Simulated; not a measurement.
# WS2I2 (model structure) sheet: optical absorption, part 2 of 2

A sheet has no bulk dielectric constant, so the results for WS2I2 (model structure) are given per area. The cell was made here by substitution or stacking, whether or not such a phase is known.

DFT, PBE, plane-wave PAW, default files, scalar-relativistic, independent-particle optical response without local fields.

So far: Set-up; Relaxation.

### 3. Ground state and bands

First the ground state: is it a metal or has it a gap?

This step: DFT, PBE, plane-wave PAW, default files, scalar-relativistic, ground state.

The cell differs from the one that the last finished run ended in (c 35.802 → 20.530 Å).

input.yaml

```yaml
crystal:
  lattice:
    - [4.6184203033, 0.0, 0.0]
    - [0.0, 4.6205645068, 0.0]
    - [0.0, 0.0, 20.53]
  atoms:
    - { symbol: W, position: [0.0, 0.0, 0.5] }
    - { symbol: I, position: [0.0, 0.0, 0.6345756345] }
    - { symbol: I, position: [0.0, 0.0, 0.3654243655] }
    - { symbol: S, position: [0.5, 0.0, 0.5] }
    - { symbol: S, position: [0.0, 0.5, 0.5] }
kpoints:
  mp_grid: { grid: [6, 6, 1] }
  band_path:
    path:
      - [0.0, 0.0, 0.0]
      - [0.5, 0.0, 0.0]
      - [0.5, 0.5, 0.0]
      - [0.0, 0.5, 0.0]
      - [0.0, 0.0, 0.0]
      - [0.5, 0.5, 0.0]
    npoints: 12
scf:
  occupations: { method: fermi_dirac, width: 0.05 }
  n_extra_bands: 9
hamiltonian:
  xc: pbe
  pseudopotentials: { kind: paw }
output:
  forces: true
  stress: true
  populations: true
  write_bands: true
  write_density: true
  write_potential: true
  elf: true
  volumetric_format: npy
```

The run is started by

```bash
dft run input.yaml --threads 4 --pin off --max-ram 8192MiB --backend cpu --events-out ev --progress --plain --runs-dir out
```

Numbers of over 12 decimals in the logs are rounded to 6 here.

What it wrote:

```text
[...]
Crystal: 5 atoms, lattice volume = 438.104 Å³
Basis set: ecut = 420 eV, 8573 PW (Γ), exchange–correlation on 64×64×288 points (8 copies of the dense FFT grid, shifted against one another)
Bands: 39, of which v1, the nominal top of the filled ones, is band 30 counted from 1 (29 counted from 0)
Symmetry: 8 space group operations
[...]
k-points: 16 of 36
[...]
SCF iter   1: F=—  HF=-27215.179180 eV  |F-HF|=—  |Δ(HF+E_count)|=         —  Δρ=2.14e-3  dr2=2.53e-2  ethr=1.77e-3  ⟨swp⟩=9.4  Hψ=3116  notcnv=0  defer=7
[...]
SCF iter   8: F=-27215.177192 eV  HF=-27215.177192 eV  |F-HF|=1.28e-8  |Δ(HF+E_count)|=   7.92e-9  Δρ=1.19e-6  dr2=8.13e-9  ethr=1.67e-10  ⟨swp⟩=19.4  Hψ=4999  notcnv=0
SCF 1 converged in 8 iterations: F = -27215.177192 eV  dr2 = 8.13e-9
[...]
NSCF: frozen V_eff on 61 k-points
WARN: The output density's exchange-correlation potential varies sharply where the density is thin. Do not read a vacuum level from v_tot or v_xc, or from such a field of the output density. On a cell that repeats whose density bears no net charge and no dipole along the vacuum's axis use v_es (v_loc + v_h of the components); under efield.dipole_correction with no amplitude use v_es + v_field, which holds any externa [...]
SCF converged after 8 iterations
Free energy (F): -27215.177192 eV
[...]
Internal energy: -27215.165284 eV  (E = F + TS)
E sigma→0 (E₀):  -27215.171238 eV
Entropy (-TS):   -0.011908 eV (-2.382 meV/atom)
Fermi energy:    -1.586726 eV
[...]
--- Forces (eV/Å), atoms counted from 1 ---
  atom   1  W      0.00000000     0.00000000     0.00000000
  atom   2  I      0.00000000     0.00000000     0.00014931
  atom   3  I      0.00000000     0.00000000    -0.00014931
  atom   4  S      0.00000000     0.00000000     0.00000000
  atom   5  S     -0.00000000     0.00000000     0.00000000
  max |Σ_I F_I| component: 7.40e-32 eV/Å
--- Stress (GPa, compression-positive) ---
        0.020312       0.000000       0.000000
        0.000000      -0.000822       0.000000
        0.000000       0.000000       0.000288
  P = ⅓ Tr σ = 0.0066 GPa (0.066 kbar)
--- Band table (eV; the first three rows and the last of 16) ---
  k-point 0: bands = [... 26 lower, -2.4741, -2.4726, -2.3987, -2.2218, -2.2207, -1.3793, -1.3792, -0.4837, ... 5 higher]
  k-point 1: bands = [... 26 lower, -2.6696, -2.6222, -2.2751, -2.1425, -1.4821, -1.3642, -1.2606, -0.0161, ... 5 higher]
  k-point 2: bands = [... 26 lower, -3.0273, -2.5754, -2.3203, -2.2263, -1.3336, -0.2694, -0.2152, 0.0876, ... 5 higher]
  k-point 15: bands = [... 26 lower, -3.2032, -2.4098, -2.4077, -1.2484, 0.4661, 0.4708, 0.6257, 1.7194, ... 5 higher]
--- Löwdin populations: 5 sites ---
  site symbol       q [e]
     0      W     13.3762
     1      I     17.0869
     2      I     17.0869
     3      S      6.1168
     4      S      6.1180
  spilling = 0.003588 (of n_electrons = 60.000000)
```

Elapsed: 8.8 s, on 4 threads of Intel Xeon Platinum 8488C (Sapphire Rapids), shared host; peak memory 1.1 GiB.

The column dr2 measures how far the density is from self-consistency, as an energy; F and HF (Harris–Foulkes) agree once it is small.

Numbers from this step:

- free energy: -27215.1772 eV
- Fermi energy: -1.587 eV
- electrons: 60
- symmetry operations: 8
- gap on the path: 0 eV

There are states at the Fermi level within the smearing, so the occupations stay smeared and the carriers get a Drude term.

The electronic bands at the labelled points (eV, zero at the Fermi level; # counts the bands kept):

```csv
point,#11,#12,#13,#14,#15,#16,#17,#18
Γ,-0.89,-0.89,-0.81,-0.64,-0.63,0.21,0.21,1.10
halfway,-1.25,-1.02,-0.66,-0.59,0.24,0.74,0.79,1.64
X,-1.61,-0.94,-0.92,-0.62,0.27,1.69,1.92,2.03
halfway,-1.21,-0.89,-0.60,-0.53,0.83,1.89,2.04,3.10
S,-1.62,-0.82,-0.82,0.34,2.05,2.06,2.21,3.31
halfway,-1.21,-0.88,-0.60,-0.53,0.83,1.89,2.04,3.10
Y,-1.61,-0.94,-0.92,-0.62,0.27,1.70,1.91,2.02
halfway,-1.25,-1.02,-0.66,-0.59,0.24,0.73,0.79,1.64
Γ,-0.89,-0.89,-0.81,-0.64,-0.63,0.21,0.21,1.10
halfway,-1.28,-0.72,-0.61,-0.54,0.73,0.89,0.91,2.98
S,-1.62,-0.82,-0.82,0.34,2.05,2.06,2.21,3.31
```

Valence density in the ca plane at fractional y = 0.000, with atoms of W and I and S within 0.2 Å of it. It is the smooth field of the valence electrons, not physical close to the nuclei.

Values in e/Å³, 7 rows by 16 columns, each cell a mean:
```
 0  0  0  0  1  7  1  2  3  0  4  4  0  0  0  0
 0  0  0  0  0  1  0  0  1  0  0  0  0  0  0  0
 0  0  0  0  0  0  0  1  1  0  0  0  0  0  0  0
 0  0  0  0  0  0  0  1  1  0  0  0  0  0  0  0
 0  0  0  0  0  0  0  1  1  0  0  0  0  0  0  0
 0  0  0  0  0  1  0  1  1  0  1  1  0  0  0  0
 0  0  0  0  1 11  1  2  4  1  7  6  0  0  0  0
```
Atoms in or near the plane, at fractional coordinates: W at (0.50, 0.00), I at (0.63, 0.00), I at (0.37, 0.00), S at (0.50, 0.50).

ELF in the ca plane at fractional y = 0.000, with atoms of W and I and S within 0.2 Å of it. It is the smooth field of the valence electrons, not physical close to the nuclei.

Ten even steps from '0' (0.00) to '9' (0.83), each cell a mean:
```
00000000136875225773674763775225787310000000
00000000136887667763367632677667886310000000
00000000025899888632333332368889985200000000
00000000013689986214899985126899863100000000
00000000000134431027996898201344310000000000
00000000000000000038950499400000000000000000
00000000000001110038962698300111100000000000
00000000001367763116999996213677642000000000
00000000014799998423566663247999974200000000
00000000125898777752234322477778986310000000
00000000136886446773487853676446886310000000
00000000136874434774661573774344787410000000
```
Atoms in or near the plane, at fractional coordinates: W at (0.50, 0.00), I at (0.63, 0.00), I at (0.37, 0.00), S at (0.50, 0.50).

### 4. Spectrum

With the density converged, the vertical transitions are summed over the zone.

This step: DFT, PBE, plane-wave PAW, default files, scalar-relativistic, independent-particle optical response without local fields.

input.yaml, the sections that differ from step 3:

```yaml
kpoints:
  mp_grid: { grid: [8, 8, 1] }
scf:
  occupations: { method: fermi_dirac, width: 0.1 }
output:
  optics:
    e_range: [0, 10]
    de: 0.05
    sigma: 0.1
    drude_damping: 0.05
    nscf_kmesh: { grid: [12, 12, 1] }
    bands: { spectra_wanted_up_to: 10 }
# crystal, hamiltonian: as in step 3
```

What it wrote:

```text
[...]
Crystal: 5 atoms, lattice volume = 438.104 Å³
Basis set: ecut = 420 eV, 8573 PW (Γ)
Bands: 36, of which v1, the nominal top of the filled ones, is band 30 counted from 1 (29 counted from 0)
Symmetry: 8 space group operations
[...]
k-points: 25 of 64
[...]
SCF iter   1: F=—  HF=-27215.238335 eV  |F-HF|=—  |Δ(HF+E_count)|=         —  Δρ=2.63e-3  dr2=6.42e-2  ethr=1.77e-3  ⟨swp⟩=9.4  Hψ=4265  notcnv=0
[...]
SCF iter  10: F=-27215.230681 eV  HF=-27215.230681 eV  |F-HF|=3.64e-11  |Δ(HF+E_count)|=  5.46e-11  Δρ=1.48e-8  dr2=9.45e-13  ethr=1.00e-12  ⟨swp⟩=6.0  Hψ=2813  notcnv=0
SCF 1 converged in 10 iterations: F = -27215.230681 eV  dr2 = 9.45e-13
[...]
WARN: output.optics: on 4 of the rows wanted, those up to 10.000 eV, the energy-loss function is not bounded in the bands left out, and is left empty along some axis. In full: what the bands over the 92 summed would add to eps1, eps2 and the energy-loss function is held between a lower and an upper bound (7 Lanczos steps). eps1, eps2 and their loss function (loss_summed_bands) are given on every row as the summed ban [...]
SCF converged after 10 iterations
Free energy (F): -27215.230681 eV
[...]
Internal energy: -27215.170380 eV  (E = F + TS)
E sigma→0 (E₀):  -27215.200531 eV
Entropy (-TS):   -0.060301 eV (-12.060 meV/atom)
Fermi energy:    -1.690239 eV
[...]
--- Band table (eV; the first three rows and the last of 25) ---
  k-point 0: bands = [... 26 lower, -2.4971, -2.4959, -2.4055, -2.2331, -2.2320, -1.3639, -1.3638, -0.4402, ... 2 higher]
  k-point 1: bands = [... 26 lower, -2.7400, -2.5226, -2.2973, -2.2267, -1.7876, -1.3552, -1.3411, -0.0569, ... 2 higher]
  k-point 2: bands = [... 26 lower, -2.8490, -2.6180, -2.2554, -2.1838, -1.3339, -0.8479, -0.7733, 0.0906, ... 2 higher]
  k-point 24: bands = [... 26 lower, -3.2096, -2.4145, -2.4126, -1.2894, 0.4911, 0.4960, 0.6587, 1.7411, ... 2 higher]
```

It took 1.7 min on 4 threads; peak memory 2.7 GiB.

This step gave:

```
bands summed                                        : 92
spectra valid up to                                 : 16.12 eV
program's estimate of the k-sum error in Im epsilon : 0.2 %
electrons in the f-sum                              : 35.98
```

The absorbance of the free sheet, E ∥ x or y has structure finer than the step of the table below, so its rows give means over 0.25 eV, whole bins alone (the curve runs from 0.3 to 10 eV). Peaks (eV: height): 0.950: 21.5, 1.900: 9.49, 5.500: 8.81, 8.700: 13.4.

Table of absorbance of the free sheet, E ∥ x or y by photon energy; means over each step:

```csv
photon energy (eV),"absorbance of the free sheet, E ∥ x or y (%)"
0.50,0.765
0.75,5.85
1.00,18.8
1.25,11.6
1.50,7.34
1.75,7.76
2.00,7.62
2.25,5.12
2.50,5.45
2.75,3.57
3.00,2.44
3.25,2.07
3.50,1.82
3.75,1.93
4.00,2.38
4.25,2.55
4.50,3.00
4.75,5.56
5.00,7.23
5.25,6.08
5.50,8.02
5.75,6.52
6.00,6.91
6.25,6.09
6.50,5.90
6.75,6.07
7.00,5.43
7.25,6.92
7.50,6.60
7.75,8.51
8.00,10.9
8.25,10.3
8.50,12.3
8.75,12.8
9.00,11.2
9.25,11.2
9.50,11.3
9.75,13.0
```

The Im polarisability per area, E ∥ x or y has structure finer than the step of the table below, so its rows give means over 0.25 eV, whole bins alone (the curve runs from 0.3 to 10 eV). Peaks (eV: height): 0.950: 46.1.

The Im polarisability per area, E ∥ x or y by photon energy; means over each step:

photon energy (eV), Im polarisability per area, E ∥ x or y (Å) and a bar:
```
     0.50        2.6 #
     0.75       12.8 ##########
     1.00       37.5 ##############################
     1.25       17.0 #############
     1.50        8.4 ######
     1.75        7.5 ######
     2.00        6.6 #####
     2.25        3.8 ##
     2.50        3.6 ##
     2.75        2.1 #
     3.00        1.3 
     3.25        1.0 
     3.50        0.8 
     3.75        0.8 
     4.00        1.0 
     4.25        1.0 
     4.50        1.1 
     4.75        1.9 #
     5.00        2.5 #
     5.25        1.9 #
     5.50        2.5 #
     5.75        1.9 #
     6.00        1.9 #
     6.25        1.6 #
     6.50        1.5 #
     6.75        1.5 #
     7.00        1.3 
     7.25        1.6 #
     7.50        1.5 #
     7.75        1.9 #
     8.00        2.4 #
     8.25        2.2 #
     8.50        2.6 #
     8.75        2.6 #
     9.00        2.2 #
     9.25        2.2 #
     9.50        2.1 #
     9.75        2.4 #
```

Re polarisability per area, E ∥ x or y against photon energy:

photon energy (eV), Re polarisability per area, E ∥ x or y (Å) and a bar from the least value:
```
     0.50        1.5 ##########
     0.75       27.4 ##############################
     1.00       -3.2 ######
     1.25      -11.4 
     1.50       -7.0 ###
     1.75       -2.8 #######
     2.00       -5.9 ####
     2.25       -3.3 ######
     2.50       -3.7 ######
     2.75       -3.0 #######
     3.00       -2.0 #######
     3.25       -1.2 ########
     3.50       -0.6 ########
     3.75        0.0 #########
     4.00        0.5 #########
     4.25        0.6 #########
     4.50        1.3 ##########
     4.75        1.9 ##########
     5.00        0.5 #########
     5.25        0.8 #########
     5.50        0.4 #########
     5.75        0.3 #########
     6.00        0.1 #########
     6.25        0.2 #########
     6.50        0.4 #########
     6.75        0.4 #########
     7.00        0.6 #########
     7.25        0.9 ##########
     7.50        0.7 #########
     7.75        1.6 ##########
     8.00        0.6 #########
     8.25        0.9 ##########
     8.50        0.5 #########
     8.75        0.0 #########
     9.00       -0.2 #########
     9.25        0.0 #########
     9.50        0.2 #########
     9.75        0.1 #########
    10.00       -0.6 ########
```

### 5. Outcome

| Quantity | Value |
| --- | --- |
| gap on the path | 0 eV |

**Reading.** At this level (PBE, independent particles) the WS2I2 sheet is metallic or nearly so and absorbs 4.6 % of green light at normal incidence. The carriers' damping of 0.05 eV is typed, not computed; it shapes the response at the lowest energies. The run has no spin polarisation; magnetic order or correlation, untested here, could change the spectrum. Spin-orbit coupling is left out although heavy atoms are present. In the base run the cell is 20.5 Å high, and the in-plane polarisability is (ε − 1) times that height over 4π; a run in another cell uses its own height. The Fermi-Dirac width of 0.1 eV acts as an electron temperature of 1200 K in the carriers' term. Besides steps told in other documents, this task had 1 step that ran out of time; those not told in a step above aren't shown.

[Logs are printed without paths, hosts, clocks, repeated set-up lines and the standing remarks that a program may print on its own settings, such as how far it seeks lower states.]

[Hosts, paths, dates, database ids (printed as entryN), source tags and the programs' standing remarks are cut or masked in the printed files.]
